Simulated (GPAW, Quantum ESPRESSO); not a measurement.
# K K ELNES/XANES of K (Fm-3m) from DFT, part 2 of 2

Aim: the K K edge of K (Fm-3m) by two routes, a Lanczos recursion (XSpectra) and a sum over empty bands (GPAW), to see which features are robust.

Quantum ESPRESSO 7.5 and GPAW 26.7.0; core-hole supercells, plane-wave PAW LDA.

So far. Step 10 (The field without a hole (GPAW)): The mesh shows no gap, so the system is treated as a metal and the core electron is put at the Fermi level (neutral cell). Step 11 (Spectrum without a core hole, K atom 1 (GPAW)): Main maxima below 30 eV (height): 1.6 eV (0.91), 4.2 eV (0.78), 7.3 eV (2.37), 14.3 eV (1.45) and 28.3 eV (1.24). 

This is not the structure that K takes at ambient pressure and room temperature (bcc); it is a model or a phase of other conditions.

### Step 13. Spectrum with XCH, K atom 1 (GPAW)

The holes are 6.8 Å apart. The excited electron is kept in the cell, where it fills the lowest empty states and screens the hole. After the field has converged, empty bands are computed with the density fixed and the dipole matrix elements are summed.

xas.py

```python
import numpy as np
from ase import Atoms
from ase.parallel import parprint, paropen
from gpaw import GPAW, PW, FermiDirac, Mixer, MixerDif, setup_paths
from gpaw.test import gen
setup_paths.insert(0, '.')
gen('K', name='fch1s', xcname='LDA', corehole=(1, 0, 1), write_xml=True)
from gpaw.mpi import world
world.barrier()

atoms = Atoms('K4',
    cell=[[-6.78374564, 0, 0],
     [0, 0, 6.78374564],
     [0, 6.78374564, 0]],
    scaled_positions=[[0, 0, 0],
     [0, 0.5, 0.5],
     [0.5, 0, 0.5],
     [0.5, 0.5, 0]],
    pbc=True)
atoms.calc = calc = GPAW(legacy_gpaw=True, mode=PW(500, force_complex_dtype=True), xc='LDA', setups={0: 'fch1s'},
    kpts={'size': (4, 4, 4), 'gamma': True}, occupations=FermiDirac(0.1),
    charge=-1, mixer=Mixer(0.1, 5, 50), maxiter=150,
    convergence={'density': 0.0001, 'eigenstates': 1e-6}, txt='scf.txt')
energy = atoms.get_potential_energy() + calc.get_reference_energy()
ef = calc.get_fermi_level()
out = dict(energy=energy, fermi=ef, forces=atoms.get_forces().tolist())
parprint(f'all-electron energy {energy:.4f} eV, Fermi level {ef:.4f} eV')
ev = np.array([[calc.get_eigenvalues(k, s) for k in range(len(calc.get_ibz_k_points()))] for s in range(calc.get_number_of_spins())])
out['homo'], out['lumo'], out['counts'] = ev[ev < ef].max(), ev[ev > ef].min(), sorted(set((ev < ef).sum((0, 2)).tolist()))
out['filled'] = (ev[:, 0] < ef).sum(1).tolist()

from ase.units import Ha
from gpaw.xas import dipole_matrix_elements
nb = int(calc.get_number_of_electrons() / 2) + 188
top, nb = nb, nb + 8 + nb // 12
nscf = calc.fixed_density(kpts={'size': (5, 5, 5), 'gamma': True}, nbands=nb,
    convergence={'bands': top, 'eigenstates': 5e-3}, maxiter=60, txt='nscf.txt')
cell = atoms.cell.array
ops = [cell.T @ U.T @ np.linalg.inv(cell.T) for U in nscf.wfs.kd.symmetry.op_scc]
E = np.arange(-6, 34, 0.1)
fwhm = np.interp(E, [4, 25], [0.9, 3.5])
Y, X, zero, highest = 0, 0, 1e9, 1e9
for spin in range(nscf.get_number_of_spins()):
    wfs = nscf.wfs
    mine = wfs.bd.get_slice()  # this rank's bands
    A = dipole_matrix_elements(wfs.setups[0])
    eps = np.zeros((wfs.kd.nibzkpts, nb))
    d = np.zeros((3, A.shape[1], wfs.kd.nibzkpts, nb), complex)
    for kpt in wfs.kpt_u:
        if kpt.s == spin and 0 in kpt.P_ani:
            eps[kpt.k, mine] = kpt.eps_n * Ha
            d[:, :, kpt.k, mine] = (kpt.weight * wfs.nspins / 2) ** 0.5 * np.inner(A, kpt.P_ani[0])
    world.sum(eps)
    world.sum(d)
    T = np.einsum('amkn,bmkn->abkn', d, d.conj()).real
    T = sum(np.einsum('ai,ijkn,bj->abkn', R, T, R) for R in ops) / len(ops)
    empty = eps > ef
    zero, highest = min(zero, eps[empty].min()), min(highest, eps[:, top - 1].min())
    lines = [(eps, T, empty)] if spin == 0 else lines + [(eps, T, empty)]
for eps, T, empty in lines:
    f = np.einsum('aakn->akn', T).reshape(3, -1)
    x = eps.ravel() - zero
    w = np.interp(x, E, fwhm) / 2.35482
    g = np.exp(-0.5 * ((E[:, None] - x) / w) ** 2) / (w * (2 * np.pi) ** 0.5)
    Y = Y + (f * empty.ravel()) @ g.T
    X = X + (f * ~empty.ravel()) @ g.T
out.update(E=E.round(2).tolist(), xas=Y.tolist(), xes=X.tolist(), zero=zero, valid=highest - zero, nk=len(eps), nb=nb)
for i in range(0, len(E), 10):
    parprint(f'{E[i]:7.2f}', *(f'{v:10.3e}' for v in Y[:, i]))
import json
with paropen('out.json', 'w') as f:
    json.dump(out, f)
```

Run with:

```bash
$ OMP_NUM_THREADS=1 mpirun -n 4 gpaw python xas.py
```

The K K spectrum, K atom 1, excited-electron core hole (neutral cell) (energy from the lowest empty level; intensity scaled to a mean of 1 over the first 20 eV):

| E (eV) | intensity |
| --- | --- |
| -2.0 | 0.00 |
| -1.4 | 0.00 |
| -0.8 | 0.02 |
| -0.2 | 0.34 |
| 0.4 | 0.87 |
| 1.0 | 1.39 |
| 1.6 | 1.15 |
| 2.2 | 0.43 |
| 2.8 | 0.45 |
| 3.4 | 0.52 |
| 4.0 | 1.01 |
| 4.6 | 1.03 |
| 5.2 | 1.32 |
| 5.8 | 1.88 |
| 6.4 | 2.01 |
| 7.0 | 1.70 |
| 7.6 | 1.19 |
| 8.2 | 0.80 |
| 8.8 | 0.48 |
| 9.4 | 0.33 |
| 10.0 | 0.37 |
| 10.6 | 0.49 |
| 11.2 | 0.66 |
| 11.8 | 0.90 |
| 12.4 | 1.16 |
| 13.0 | 1.31 |
| 13.6 | 1.34 |
| 14.2 | 1.30 |
| 14.8 | 1.23 |
| 15.4 | 1.14 |
| 16.0 | 1.04 |
| 16.6 | 0.95 |
| 17.2 | 0.91 |
| 17.8 | 0.90 |
| 18.4 | 0.92 |
| 19.0 | 0.93 |
| 19.6 | 0.94 |
| 20.2 | 0.94 |
| 20.8 | 0.92 |
| 21.4 | 0.89 |
| 22.0 | 0.86 |
| 22.6 | 0.83 |
| 23.2 | 0.82 |
| 23.8 | 0.83 |
| 24.4 | 0.86 |
| 25.0 | 0.91 |
| 25.6 | 0.99 |
| 26.2 | 1.06 |
| 26.8 | 1.11 |
| 27.4 | 1.12 |
| 28.0 | 1.10 |
| 28.6 | 1.05 |
| 29.2 | 0.99 |
| 29.8 | 0.93 |
| 30.4 | 0.88 |
| 31.0 | 0.84 |
| 31.6 | 0.81 |

Main maxima below 30 eV (height): 1.2 eV (1.53), 6.3 eV (2.02), 13.5 eV (1.34) and 27.3 eV (1.12). 

The total-energy difference is 3612.54 eV. With the free-atom term of -19.73 eV for this edge, the photon energy is 3592.81 eV.

### Step 14. The two programs side by side

The line shapes differ (Lorentzian half width 0.4 eV up to 4 eV, rising linearly to 1.75 eV at 25 eV (not a setting of the program: the run's 0.4 eV curve was folded afterwards with a further Lorentzian above 4 eV), against Gaussian full width 0.9 eV up to 4 eV, rising linearly to 3.5 eV at 25 eV), so both get a further Gaussian of 1.5 eV full width before they are compared; the Lorentzian tails remain.

| E (eV) | XSpectra | GPAW |
| --- | --- | --- |
| -2.00 | 0.09 | 0.00 |
| -1.25 | 0.16 | 0.05 |
| -0.50 | 0.36 | 0.28 |
| 0.25 | 0.69 | 0.73 |
| 1.00 | 0.97 | 1.06 |
| 1.75 | 0.91 | 0.89 |
| 2.50 | 0.73 | 0.58 |
| 3.25 | 0.76 | 0.61 |
| 4.00 | 0.98 | 0.88 |
| 4.75 | 1.21 | 1.18 |
| 5.50 | 1.45 | 1.57 |
| 6.25 | 1.60 | 1.80 |
| 7.00 | 1.48 | 1.59 |
| 7.75 | 1.17 | 1.13 |
| 8.50 | 0.86 | 0.70 |
| 9.25 | 0.67 | 0.45 |
| 10.00 | 0.63 | 0.42 |
| 10.75 | 0.70 | 0.56 |
| 11.50 | 0.84 | 0.80 |
| 12.25 | 1.00 | 1.06 |
| 13.00 | 1.13 | 1.25 |
| 13.75 | 1.16 | 1.30 |
| 14.50 | 1.14 | 1.25 |
| 15.25 | 1.09 | 1.16 |
| 16.00 | 1.02 | 1.05 |
| 16.75 | 0.96 | 0.96 |
| 17.50 | 0.93 | 0.92 |
| 18.25 | 0.91 | 0.92 |
| 19.00 | 0.91 | 0.93 |
| 19.75 | 0.90 | 0.93 |
| 20.50 | 0.89 | 0.92 |
| 21.25 | 0.87 | 0.89 |
| 22.00 | 0.85 | 0.86 |
| 22.75 | 0.83 | 0.84 |
| 23.50 | 0.83 | 0.83 |
| 24.25 | 0.84 | 0.86 |
| 25.00 | 0.86 | 0.92 |
| 25.75 | 0.90 | 1.00 |
| 26.50 | 0.93 | 1.07 |
| 27.25 | 0.94 | 1.10 |
| 28.00 | 0.93 | 1.09 |
| 28.75 | 0.89 | 1.03 |
| 29.50 | 0.85 | 0.96 |
| 30.25 | 0.82 | 0.90 |
| 31.00 | 0.79 | 0.84 |
| 31.75 | 0.76 | 0.80 |

|  | XSpectra | GPAW |
| --- | --- | --- |
| k mesh of the spectrum | 5×5×5 | 5×5×5 |
| cutoff (eV) | 626 | 500 |
| highest intensity below 24 eV after the common broadening, eV (height) | 6.3 (1.60) | 6.3 (1.80) |
| zero, corrected photon energy (eV) | 3593.5 | 3592.8 |
| core time, hole field and spectrum | 24 min | – |

### Step 15. What the core hole does

XSpectra's curves. Both curves are counted from their own zero, so only the shift of weight within the empty states shows.

| E (eV) | no hole | XCH |
| --- | --- | --- |
| -2.0 | 0.05 | 0.06 |
| -1.0 | 0.09 | 0.13 |
| 0.0 | 0.31 | 0.53 |
| 1.0 | 0.68 | 1.12 |
| 2.0 | 0.77 | 0.63 |
| 3.0 | 0.48 | 0.57 |
| 4.0 | 0.72 | 0.97 |
| 5.0 | 0.67 | 1.12 |
| 6.0 | 0.94 | 1.74 |
| 7.0 | 2.07 | 1.66 |
| 8.0 | 1.83 | 1.02 |
| 9.0 | 1.04 | 0.52 |
| 10.0 | 0.50 | 0.47 |
| 11.0 | 0.56 | 0.64 |
| 12.0 | 0.66 | 0.94 |
| 13.0 | 1.08 | 1.35 |
| 14.0 | 1.52 | 1.35 |
| 15.0 | 1.39 | 1.21 |
| 16.0 | 1.28 | 1.11 |
| 17.0 | 1.12 | 0.83 |
| 18.0 | 1.04 | 0.88 |
| 19.0 | 1.01 | 0.92 |
| 20.0 | 1.08 | 1.06 |
| 21.0 | 1.00 | 0.89 |
| 22.0 | 1.08 | 0.88 |
| 23.0 | 0.98 | 0.83 |
| 24.0 | 0.91 | 0.82 |
| 25.0 | 0.93 | 0.89 |
| 26.0 | 0.91 | 1.09 |
| 27.0 | 1.13 | 1.26 |
| 28.0 | 1.37 | 1.05 |
| 29.0 | 1.00 | 1.04 |
| 30.0 | 1.07 | 0.75 |
| 31.0 | 0.94 | 0.83 |
| 32.0 | 0.95 | 0.83 |

With each curve scaled to its own mean, the area from −2 to 6 eV with the hole is 6.0 against 4.2, and the centre of weight from −1 to 20 eV moves by -0.8 eV: the hole pulls the absorber's empty states down.

### Step 16. Summary of results

```
absorber and edge                                     : K K, atom 1 of the ground-state input (counted from 1)
surroundings                                          : 12 K at 4.80 Å (cuboctahedral, site symmetry m-3m)
highest intensity below 24 eV (XSpectra, narrow line) : 6.6 eV above the zero, height 1.88
photon energy of the zero, with the added terms       : 3593.5 eV (raw 3613.2 eV; LDA puts this hole about 11 eV below PBE, itself good to a few eV)
```

**Reading.** The two programs agree on the overall shape: 13 % r.m.s. remains over the first 14 eV after a relative shift of 0.0 eV, and their photon-energy zeros differ by 0.7 eV. What differs may come from the PAW partial waves, meshes, cutoffs and line shapes. In XSpectra the K K edge of atom 1, with 12 K at 4.80 Å (cuboctahedral, site symmetry m-3m), has its highest intensity of the first 24 eV at 6.6 eV above the zero, near 3600 eV in photon energy (LDA puts this hole about 11 eV below PBE, itself good to a few eV), 1.9 times the mean level of the first 20 eV (Lorentzian half width 0.4 eV). In XSpectra: With each curve scaled to its own mean, the area from −2 to 6 eV with the hole is 6.0 against 4.2, and the centre of weight from −1 to 20 eV moves by -0.8 eV: the hole pulls the absorber's empty states down. In GPAW: With each curve scaled to its own mean, the area from −2 to 6 eV with the hole is 6.0 against 3.9, and the centre of weight from −1 to 20 eV moves by -0.9 eV: the hole pulls the absorber's empty states down. 3 further runs of this session are left out of this account as redundant. Lifetime broadening is put in by hand, and intensities beyond about 20 eV depend on it and on the partial waves. The structure is a computed Materials Project entry and may be a hypothetical form.

[Logs are printed without paths, hosts, clocks, repeated set-up lines and the standing remarks that a program may print on its own settings, such as how far it seeks lower states.]

[Hosts, paths, dates, database ids (printed as entryN), source tags and the programs' standing remarks are cut or masked in the printed files.]

[Lists of maxima count a maximum above −3 eV only where it reaches 4 % of the highest in the window and stands out from its surroundings by 2 % of it (1.5 % where it reaches 55 %); shoulders and weaker maxima are passed over, and of the rest the first, up to two pre-edge ones and the few strongest are named.]
